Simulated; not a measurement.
**The valence band of HfSiO4 as photoemission sees it**

What would valence photoemission of HfSiO4 look like, and what sets its shape?

Calculated with an electronic-structure code; DFT, PBE, plane-wave PAW, default files, scalar-relativistic, in the first sound run; inputs show where later runs differ.

## 1. The structure

The structure is tetragonal, space group I4_1/amd (No. 141). The conventional cell has a = 6.572 Å, b = 6.572 Å, c = 5.963 Å, α = 90.00°, β = 90.00°, γ = 90.00°. Nearest to Hf lie 8 O at 2.11 to 2.26 Å. Nearest to Si lie 4 O at 1.62 Å. O has 1 Si at 1.62 Å and 2 Hf at 2.11 to 2.26 Å nearest. Farther neighbours and most contacts between anions are not listed.

## 2. The base run

The base run gives the projected DOS, from which the spectra are built. The DOS is taken on a denser mesh than the density.

input.yaml reads:

```yaml
crystal:
  lattice:
    - [-3.28625, 3.28625, 2.9816]
    - [3.28625, -3.28625, 2.9816]
    - [3.28625, 3.28625, -2.9816]
  atoms:
    - { symbol: Hf, position: [0.0, 0.0, 0.0] }
    - { symbol: Hf, position: [0.75, 0.25, 0.5] }
    - { symbol: Si, position: [0.5, 0.5, 0.0] }
    - { symbol: Si, position: [0.25, 0.75, 0.5] }
    - { symbol: O, position: [0.6802, 0.4957, 0.8155] }
    - { symbol: O, position: [0.2457, 0.9302, 0.3155] }
    - { symbol: O, position: [0.6802, 0.8647, 0.1845] }
    - { symbol: O, position: [0.6147, 0.9302, 0.6845] }
    - { symbol: O, position: [0.0698, 0.3853, 0.3155] }
    - { symbol: O, position: [0.5043, 0.3198, 0.1845] }
    - { symbol: O, position: [0.0698, 0.7543, 0.6845] }
    - { symbol: O, position: [0.1353, 0.3198, 0.8155] }
kpoints:
  mp_grid: { grid: [6, 6, 6] }
  band_path:
    path:
      - [[0.0, 0.0, 0.0], [0.0, 0.0, 0.5], [-0.5, 0.5, 0.5], [0.0, 0.0, 0.0], [0.455796, 0.455796, -0.455796]]
      - [[-0.455796, 0.544204, 0.455796], [-0.5, 0.5, 0.5]]
      - [[0.0, 0.0, 0.5], [0.25, 0.25, 0.25], [0.0, 0.5, 0.0], [0.0, 0.0, 0.0]]
    npoints: 11
scf:
  occupations: { method: fermi_dirac, width: 0.02 }
  n_extra_bands: 28
hamiltonian:
  xc: pbe
  pseudopotentials: { kind: paw }
output:
  forces: true
  stress: true
  dos:
    projected: true
    de: 0.05
    e_range: [-30, 12]
    nscf_kmesh: { grid: [10, 10, 10] }
  fatbands: true
  write_density: true
  write_potential: true
  elf: true
  volumetric_format: npy
```

The run is started by

```console
> dft run input.yaml --threads 4 --pin off --max-ram 12288MiB --backend cpu --events-out ev --progress --plain --runs-dir out
```

Numbers of over 12 decimals in the logs are rounded to 6 here.

The log of the run:

```text
scf.n_extra_bands = 28 over 54 filled bands (N_el = 108.0): the run solves 82 bands
Engine: dft, x86_64-unknown-linux-gnu
Pseudopotentials: kind: paw
Pseudopotential: Hf, paw, valence charge 26, recommended cutoff 420 eV (normal), Hf.paw
Pseudopotential: Si, paw, valence charge 4, recommended cutoff 420 eV (normal), Si.paw
Pseudopotential: O, paw, valence charge 6, recommended cutoff 420 eV (normal), O.paw
Functional definition: PBE
  parameter kappa = 0.804
  parameter beta = 0.066725
  exchange = pbe_x(kappa = kappa, mu = beta*pi^2/3)
  correlation = pbe_c(beta = beta)
Crystal: 12 atoms, lattice volume = 128.798 Å³
Basis set: ecut = 420 eV, 2513 PW (Γ), exchange–correlation on 80×80×80 points (8 copies of the dense FFT grid, shifted against one another)
Bands: 82, of which v1, the nominal top of the filled ones, is band 54 counted from 1 (53 counted from 0)
Symmetry: 16 space group operations
Space group: I41/amd (ITA 141), of the structure as read, at distance tolerance 5.1e-5 Å
k-points: 30 of 216
Non-local potential: Hf, projectors of the file, l = 0: 3, l = 1: 2, l = 2: 2, l = 3: 3
Non-local potential: Si, projectors of the file, l = 0: 2, l = 1: 2, l = 2: 2
Non-local potential: O, projectors of the file, l = 0: 2, l = 1: 2, l = 2: 1
PAW form: soft (Blöchl's): semilocal exchange-correlation on the pseudo side does not see the compensation charge
PAW one-centre angular grid: Hf, 590 points (default); XC on 64 Gauss nodes
PAW one-centre angular grid: Si, 110 points (default); XC on 64 Gauss nodes
PAW one-centre angular grid: O, 110 points (default); XC on 64 Gauss nodes
Initial density: superposition of atomic densities (neutral atoms: chi_scale 0, normalization atom), corrected by the library's trained network
Initial wavefunctions: pseudopotential atomic-orbital guess
Functional: x = pbe(κ = 0.804, μ = 0.219515), c = pbe(β = 0.066725)
SCF iter   1: F=—  HF=-37271.651408 eV  |F-HF|=—  |Δ(HF+E_count)|=         —  Δρ=2.00e-3  dr2=3.50e-3  ethr=1.77e-3  ⟨swp⟩=6.1  Hψ=10693  notcnv=0  defer=104
preconditioner: auto → Resta (q_TF=auto, 2.649 Å⁻¹)  ε∞=3.5  [insulator: Δε(μ)=5.440 eV  Ē_g=21.185 eV  σ=0.020 eV  W_gap=1.00  n_scr=42 (ndim 8)  ℏωp=33.4 eV  f_vac=0.044  D(μ)=0.00/eV (n_scr^D=0)  ε∞_Penn≈3.5]
SCF iter   2: F=—  HF=-37271.654396 eV  |F-HF|=—  |Δ(HF+E_count)|=   2.99e-3  Δρ=1.10e-3  dr2=7.55e-4  ethr=3.24e-6  ⟨swp⟩=2.0  Hψ=4585  notcnv=0  defer=598
SCF iter   3: F=—  HF=-37271.655129 eV  |F-HF|=—  |Δ(HF+E_count)|=   7.33e-4  Δρ=2.94e-4  dr2=1.25e-4  ethr=7.00e-7  ⟨swp⟩=2.0  Hψ=3360  notcnv=0  defer=598
SCF iter   4: F=—  HF=-37271.655171 eV  |F-HF|=—  |Δ(HF+E_count)|=   4.19e-5  Δρ=1.19e-4  dr2=1.91e-5  ethr=1.16e-7  ⟨swp⟩=2.0  Hψ=3383  notcnv=0  defer=598
SCF iter   5: F=—  HF=-37271.655182 eV  |F-HF|=—  |Δ(HF+E_count)|=   1.10e-5  Δρ=5.94e-5  dr2=5.67e-6  ethr=1.77e-8  ⟨swp⟩=2.1  Hψ=3042  notcnv=0  defer=598
SCF iter   6: F=—  HF=-37271.655184 eV  |F-HF|=—  |Δ(HF+E_count)|=   1.90e-6  Δρ=1.73e-5  dr2=3.81e-7  ethr=5.25e-9  ⟨swp⟩=2.9  Hψ=3464  notcnv=0  defer=598
SCF iter   7: F=—  HF=-37271.655184 eV  |F-HF|=—  |Δ(HF+E_count)|=   2.04e-7  Δρ=8.98e-6  dr2=1.15e-7  ethr=9.26e-11  ⟨swp⟩=13.9  Hψ=17500  notcnv=0
SCF iter   8: F=-37271.655184 eV  HF=-37271.655184 eV  |F-HF|=6.33e-10  |Δ(HF+E_count)|=   1.24e-8  Δρ=2.11e-6  dr2=6.70e-9  ethr=9.26e-11  ⟨swp⟩=7.5  Hψ=11928  notcnv=0
SCF 1 converged in 8 iterations: F = -37271.655184 eV  dr2 = 6.70e-9
  greatest PAW one-centre occupation: 0.999 electrons in one spin orbital (limit 2), on the Hf atom at site 1 (counted from 0), in its partial waves of l = 0
NSCF: frozen V_eff on 91 k-points
NSCF: frozen V_eff on 102 k-points
SCF converged after 8 iterations
Free energy (F): -37271.655184 eV
Harris-Foulkes:  -37271.655184 eV  (|F-HF|=6.33e-10)
Internal energy: -37271.655184 eV  (E = F + TS)
E sigma→0 (E₀):  -37271.655184 eV
Fermi energy:    12.791259 eV
--- Per-component energies (eV) ---
  E_band       = -205.021097
  E_kinetic    = 2351.630227
  E_local      = -15936.175870  (includes V_loc(G=0)·N_el)
  E_nonlocal   = -2052.160964
  E_hartree    = 7130.601293
  E_xc         = -1305.817187
  E_vxc        = -1386.179741  (∫ρ·V_xc dr)
  E_paw        = -16148.341065  (= ΣΔE_a)
  E_vpaw       = 2556.642394  (= ΣTr[D̂ρ^β])
  E_aug_tail   = 0.020032  (compensation charges beyond the density's cutoff)
  E_ewald      = -11311.411650
  E_smearing   = -0.000000  (= −TS)
  E_closure    = 0.000000  (closes the sum)
  Σ components = -37271.655184   (vs F -37271.655184, Δ=0.00e0)
--- Forces (eV/Å), atoms counted from 1 ---
  atom   1  Hf    -0.00000000    -0.00000000    -0.00000000
  atom   2  Hf     0.00000000     0.00000000     0.00000000
  atom   3  Si     0.00000000    -0.00000000     0.00000000
  atom   4  Si    -0.00000000    -0.00000000    -0.00000000
  atom   5  O     -0.27291963     0.00000000     0.19499060
  atom   6  O      0.00000000    -0.27291963     0.19499060
  atom   7  O      0.27291963    -0.00000000     0.19499060
  atom   8  O      0.00000000     0.27291963     0.19499060
  atom   9  O     -0.27291963     0.00000000    -0.19499060
  atom  10  O     -0.00000000     0.27291963    -0.19499060
  atom  11  O      0.27291963    -0.00000000    -0.19499060
  atom  12  O     -0.00000000    -0.27291963    -0.19499060
  max |Σ_I F_I| component: 5.55e-17 eV/Å
--- Stress (GPa, compression-positive) ---
        7.233718       0.000000       0.000000
        0.000000       7.233718      -0.000000
        0.000000      -0.000000       8.023451
  P = ⅓ Tr σ = 7.4970 GPa (74.970 kbar)
--- Band table (eV; the first three rows and the last of 30) ---
  k-point 0: bands = [... 50 lower, 9.5203, 9.5203, 9.5375, 10.0833, 15.9281, 16.1983, 16.3382, 16.3813, ... 24 higher]
  k-point 1: bands = [... 50 lower, 9.3094, 9.4010, 9.5522, 9.9675, 15.8253, 15.9671, 16.2949, 16.3591, ... 24 higher]
  k-point 2: bands = [... 50 lower, 9.2272, 9.3245, 9.4907, 9.6966, 15.6505, 15.6525, 16.3629, 16.4185, ... 24 higher]
  k-point 29: bands = [... 50 lower, 8.9999, 8.9999, 9.2218, 9.2218, 16.3890, 16.3890, 16.7753, 16.7753, ... 24 higher]
```

Run time: 17 s. Hardware: 4 threads of Intel Xeon Platinum 8559C (Emerald Rapids), shared host; peak memory 0.99 GiB; 64 s of CPU time.

The column dr2 measures how far the density is from self-consistency, as an energy; F and HF (Harris–Foulkes) agree once it is small.

Numbers from this step:

```yaml
free_energy: -37271.6552 eV
fermi_energy: 12.79 eV
symmetry_operations: 16
pressure: 7.497 GPa
gap_on_the_k_mesh: 5.464 eV
zero_of_energy: valence-band maximum
share_of_occupied_states_in_no_projected_shell: 0.006 of the occupied states in the window
gap_on_the_path: 5.449 eV
least_direct_gap_on_the_path: 5.828 eV
valence_top_on_path: 2.00e-4 eV
```

The electronic bands at the labelled points (eV, zero at the valence-band maximum; v1 is the highest filled band, c1 the lowest empty one):

```csv
point,v4,v3,v2,v1,c1,c2
Γ,-0.56,-0.56,-0.55,0.00,5.84,6.12
0.45 of the way,-0.83,-0.70,-0.55,-0.20,5.68,5.75
X,-0.91,-0.91,-0.58,-0.58,5.47,5.47
0.55 of the way,-1.09,-1.09,-0.78,-0.78,5.93,5.93
M,-1.08,-1.08,-0.86,-0.86,6.31,6.31
0.55 of the way,-0.85,-0.72,-0.55,-0.46,5.76,5.78
Γ,-0.56,-0.56,-0.55,0.00,5.84,6.12
0.45 of the way,-0.87,-0.28,-0.28,-0.13,5.89,6.38
Z,-1.02,-1.02,-0.81,-0.81,6.22,6.39
jump to Z0,-1.02,-1.02,-0.81,-0.81,6.22,6.39
0.45 of the way,-1.05,-1.05,-0.85,-0.85,6.26,6.35
M,-1.08,-1.08,-0.86,-0.86,6.31,6.31
jump to X,-0.91,-0.91,-0.58,-0.58,5.47,5.47
0.45 of the way,-0.95,-0.95,-0.53,-0.53,5.46,5.46
P,-1.12,-1.12,-0.50,-0.50,5.47,5.47
0.45 of the way,-1.02,-0.75,-0.52,-0.32,5.52,5.68
N,-0.93,-0.82,-0.26,-0.18,5.72,5.88
0.45 of the way,-0.71,-0.61,-0.33,-0.12,5.73,5.97
Γ,-0.56,-0.56,-0.55,0.00,5.84,6.12
```

Of the projections kept (Hf s, Hf d, Hf f, Si s, Si p, O s, O p, not projected), the largest for each band there; the rest of the weight can lie on other orbitals:

```csv
point,v4,v3,v2,v1,c1,c2
Γ,O p 0.96,O p 0.96,O p 0.99,O p 0.99,Hf d 0.94,Hf d 0.65
X,O p 0.95,O p 0.95,O p 0.98,O p 0.98,Hf d 0.72,Hf d 0.72
M,O p 0.96,O p 0.96,O p 0.97,O p 0.97,Hf d 0.80,Hf d 0.80
Γ,O p 0.96,O p 0.96,O p 0.99,O p 0.99,Hf d 0.94,Hf d 0.65
Z,O p 0.96,O p 0.96,O p 0.96,O p 0.96,Hf d 0.81,Hf d 0.78
Z0,O p 0.96,O p 0.96,O p 0.96,O p 0.96,Hf d 0.81,Hf d 0.78
```

The DOS has structure finer than the step of the table below, so its rows give means over 2 eV, whole bins alone (the curve runs from -20.7 to 14.6 eV). Peaks (eV: height): total -16.8: 27.7, -10.2: 207; O 2p -3.5: 8.93, -2.2: 9.75, -1.8: 9.07, -0.9: 13.2; Hf 4f -10.2: 206; Hf 5d 5.7: 7.84, 6.7: 10.2, 7.3: 5.11, 7.9: 4.65; Si 3p -17.3: 1.78, -16.8: 2.88, 9.7: 3.71, 12.1: 1.76.

* holds the states left over by the projection beside any projected weight of its own. Table of DOS by E, zero at the valence-band maximum; means over each step; 7 of 9 lines; values in states/eV/cell:

```csv
E (eV),total,O 2p,Hf 4f,Hf 5d,Si 3p,O 2s,Hf 6p*
-18,4.20,0.0982,0.00433,0.199,0.349,2.96,0.0576
-16,3.73,0.0243,0.0103,0.201,0.378,3.03,0.0390
-14,0,0,0,0,0,0,0
-12,0,0,0,0,0,0,0
-10,14.0,0.0624,13.9,0.00233,0.00478,0.00718,0.00102
-8,0.391,0.254,0.00161,0.0383,0.00309,0.0219,0.00262
-6,3.56,2.47,0.0181,0.304,0.209,0.199,0.0415
-4,6.70,5.20,0.0180,0.639,0.462,0.157,0.114
-2,9.09,7.99,0.0199,0.632,0.144,0.0760,0.164
0,4.25,4.07,0.00640,0.0851,0.0212,0.0108,0.0570
2,0,0,0,0,0,0,0
4,0,0,0,0,0,0,0
6,4.82,0.465,3.8e-4,3.59,0.227,0.273,0.177
8,4.71,0.690,7.3e-4,2.62,0.314,0.413,0.264
10,4.48,0.890,6.4e-4,1.17,1.29,0.249,0.637
12,4.14,0.547,2.5e-4,0.168,0.992,0.201,1.12
```

This run's widths, added to any smearing of the DOS itself: Gaussian 0.15 eV, Lorentzian 0.2 eV plus 0.05 an eV of depth. Table of intensity by binding energy, zero at the valence-band maximum; values in % of the maximum within 13 eV:

```csv
binding energy (eV),21.2 eV,40.8 eV,1486.7 eV,5414.7 eV,5950 eV
-1,2.39,2.39,0.129,0.168,0.175
0,17.1,17.4,0.241,0.345,0.363
1,98.8,98.7,0.893,1.77,1.91
2,74.9,71.9,0.980,2.45,2.68
3,65.8,62.0,1.07,2.82,3.09
4,47.2,44.1,1.00,2.45,2.68
5,44.6,41.7,1.17,2.70,2.94
6,20.7,20.3,1.19,2.13,2.28
7,14.4,13.8,1.59,2.37,2.50
8,2.53,2.76,2.69,2.83,2.85
9,1.06,2.02,8.41,8.48,8.49
10,-,9.30,77.2,77.2,77.2
11,-,2.54,17.7,17.8,17.8
12,-,0.960,3.98,4.07,4.08
13,-,0.744,1.72,1.85,1.87
14,-,0.839,1.01,1.23,1.27
15,-,1.38,0.791,1.26,1.33
16,-,4.12,1.16,2.74,2.98
17,-,13.4,2.85,8.15,8.97
18,-,7.12,1.51,4.37,4.82
19,-,3.80,0.853,2.43,2.69
20,-,1.17,0.339,0.797,0.871
```

Maxima picked by a test of local sharpness, so broad peaks and shoulders can be missing; peaks within 0.45 eV of a curve's cut are left out. Valence peaks, by row:

```csv
photon energy (eV),binding energy (eV),height (% of the maximum within 13 eV),main shell,its share (%)
21.2,5.093,45.32,O 2p,80.72
21.2,4.543,49.74,O 2p,81.73
21.2,3.443,63.54,O 2p,83.82
21.2,2.843,67.19,O 2p,83.01
21.2,2.193,78.77,O 2p,85.78
21.2,0.9427,100,O 2p,94.41
40.8,16.94,13.61,O 2s,74.33
40.8,10.19,11.82,Hf 4f,85.56
40.8,5.093,42.39,O 2p,89
40.8,4.543,46.7,O 2p,89.78
40.8,3.443,60.05,O 2p,91.47
40.8,2.843,62.98,O 2p,91.34
40.8,2.143,75.01,O 2p,93.24
40.8,0.9427,100,O 2p,97.36
1487,10.19,100,Hf 4f,99.96
5415,16.94,8.254,O 2s,82.34
5415,10.19,100,Hf 4f,99.86
5950,16.94,9.091,O 2s,82.48
5950,10.19,100,Hf 4f,99.85
```

The intensity has structure finer than the step of the table below, so its rows give means over 1 eV, whole bins alone (the curve runs from -20.7 to 1.43 eV). Peaks (eV: height): Hf L-beta5 -17.2: 29.5, -3.3: 100.0; Si K-beta -17.0: 99.8, -4.7: 81.3; Si K-beta, E along x -16.9: 94.7, -4.6: 89.4; Si K-beta, E along y -16.9: 94.7, -4.6: 89.4; Si K-beta, E along z -17.4: 135, -5.2: 80.2.

Shapes are the site's partial DOS without matrix elements, which overweights lines from ligand s bands. Intensity against emission energy less the core level's binding energy, zero at the valence-band maximum; means over each step; 7 of 10 lines; values in % of the unpolarised maximum:

```csv
emission energy less the core level's binding energy (eV),Hf L-beta5,Si K-beta,"Si K-beta, E along x","Si K-beta, E along y","Si K-beta, E along z","Si L2,3",O K
-20,17.4,7.22,5.30,5.30,11.0,12.8,0.182
-19,22.8,17.4,11.9,11.9,28.3,59.6,0.533
-18,27.7,49.7,31.3,31.3,86.5,68.5,0.748
-17,29.3,91.3,81.5,81.5,111,17.2,0.619
-16,26.7,41.1,43.4,43.4,36.6,5.46,0.296
-15,22.3,12.8,12.8,12.8,13.0,2.60,0.195
-14,18.9,6.07,5.80,5.80,6.62,1.60,0.199
-13,17.3,3.71,3.48,3.48,4.15,1.15,0.236
-12,17.4,2.73,2.56,2.56,3.06,0.968,0.314
-11,19.2,2.57,2.43,2.43,2.84,1.17,0.600
-10,23.0,2.91,2.78,2.78,3.16,1.95,1.16
-9,29.4,2.65,2.55,2.55,2.85,1.79,0.958
-8,39.3,3.84,3.57,3.57,4.38,7.39,2.44
-7,53.1,8.84,7.58,7.58,11.4,50.2,10.8
-6,69.5,27.3,23.1,23.1,35.7,51.5,18.4
-5,85.8,74.9,76.0,76.0,72.7,13.6,37.1
-4,96.9,70.8,84.6,84.6,43.1,11.5,44.3
-3,99.0,48.3,63.6,63.6,17.6,12.6,57.8
-2,89.9,24.8,33.3,33.3,7.69,3.86,68.3
-1,72.4,18.4,25.4,25.4,4.34,2.04,88.9
0,52.9,5.12,6.73,6.73,1.91,0.438,27.4
```

Window up to 14.6 eV. Shell moments, by row:

```csv
element,shell,occupied states an atom,centre of occupied part (eV),rms width of occupied part (eV),centre up to the window's top (eV),rms width up to the window's top (eV)
Hf,6s,0.4267,-10.44,6.814,6.214,10.47
Hf,6p*,0.4761,-5.768,6.071,10.94,5.8
Hf,5d,2.101,-6.151,5.628,4.614,6.389
Hf,4f,14,-10.18,0.5102,-10.18,0.5663
Si,3s,0.7112,-12.65,6.329,1.804,12.16
Si,3p,1.572,-10.08,6.614,4.443,10.49
O,2s,1.626,-16.4,3.369,-12.37,9.825
O,2p,5.044,-2.825,2.17,-1.201,4.766
```

The broadened DOS, unweighted empty DOS has structure finer than the step of the table below, so its rows give means over 0.5 eV, whole bins alone (the curve runs from -0.968 to 14.0 eV). Peaks (eV: height): 5.73: 5.60, 6.73: 8.35, 9.83: 7.52, 12.13: 6.80.

Broadened DOS, unweighted empty DOS against E, zero at the valence-band maximum; means over each step:

```csv
E (eV),"broadened DOS, unweighted empty DOS (states/eV/cell)"
4.5,4.0e-4
5.0,0.225
5.5,3.51
6.0,4.74
6.5,6.78
7.0,6.82
7.5,5.54
8.0,5.84
8.5,3.30
9.0,3.65
9.5,5.82
10.0,6.88
10.5,2.75
11.0,1.42
11.5,4.00
12.0,6.24
12.5,4.13
13.0,2.53
13.5,4.53
```

Valence density in the ac plane of the conventional cell at fractional y = 0.000, with atoms of Hf and Si and O within 0.2 Å of it. It is the smooth field of the valence electrons, not physical close to the nuclei.

Ten steps, logarithmic in the rise over the least value, from '_' (0 e/Å³) to '@' (29 e/Å³), each cell a mean:
```
@@##==..::----::....::------..::**%%
**++::........::====--..........--**
::::::::......++##%%**--....::::::::
..::==++==::--**@@@@%%==::--====--..
..--++****--::**%%@@##==::++****==::
..--++**++--..--****++::::==****==::
..::====--..__..::::..__..::====--..
__..::::..______....______....::..__
____..__________......__________..__
....__________........__________....
....__________........____________..
..__________....____......________..
..______..::--::..__::----::..____..
==--....--++++==::..--==++==::..::==
%%**--::++****==::..--++****--::++##
@@%%==::==****==....--++**++----**@@
```
Columns run along a (6.6 Å), rows up along c (6.0 Å), edges of the conventional cell, whose origin can differ from the input's. Atoms in or near the plane, at fractional coordinates: Hf at (0.00, 0.00), Hf at (0.50, 0.75), Si at (0.00, 0.50), Si at (0.50, 0.25), O at (0.82, 0.68), O at (0.18, 0.68), O at (0.32, 0.07), O at (0.68, 0.07).

ELF in the ac plane of the conventional cell at fractional y = 0.000, with atoms of Hf and Si and O within 0.2 Å of it. It is the smooth field of the valence electrons, not physical close to the nuclei.

Ten even steps from '_' (0.03) to '@' (0.83), each cell a mean:
```
@@@@==..**%%%%**::..==%%@@##--::##@@
%%**::....::--::==++--::--::....==##
::::==**==....**@@@@%%--..--++++--::
..++@@@@@@++::%%@@@@@@++--%%@@@@%%::
::##%%++%%%%--##@@@@@@==++@@****%%==
--%%%%**%%%%::==##%%**::++@@####@@++
::##@@@@%%**..__::::..__==%%@@@@@@==
::--####++::____________..==**##++::
....::::..____........______..::..__
......________..::::::..______......
::....______..............______..::
....____..--==::..::..--==::______..
______::**%%@@##::..++%%%%##==______
++--..++@@%%@@@@++::%%@@%%@@##::::==
@@%%--++@@++**%%++--%%##==%%%%--**@@
@@@@++==@@%%%%%%==::##@@##@@##--%%@@
```
Columns run along a (6.6 Å), rows up along c (6.0 Å), edges of the conventional cell, whose origin can differ from the input's. Atoms in or near the plane, at fractional coordinates: Hf at (0.00, 0.00), Hf at (0.50, 0.75), Si at (0.00, 0.50), Si at (0.50, 0.25), O at (0.82, 0.68), O at (0.18, 0.68), O at (0.32, 0.07), O at (0.68, 0.07).

(Continued in part 2 of 3.)

[Logs are printed without paths, hosts, clocks, repeated set-up lines and the standing remarks that a program may print on its own settings, such as how far it seeks lower states.]

[Hosts, paths, dates, database ids (printed as entryN), source tags and the programs' standing remarks are cut or masked in the printed files.]

[Maps of the electrostatic potential energy from the program leave out the sawtooth potential of an applied field or a dipole correction, so their vacuum need not be flat; work functions include it.]

[Peak lists hold at most the 14 tallest peaks of each spectrum; further lines can be left out.]
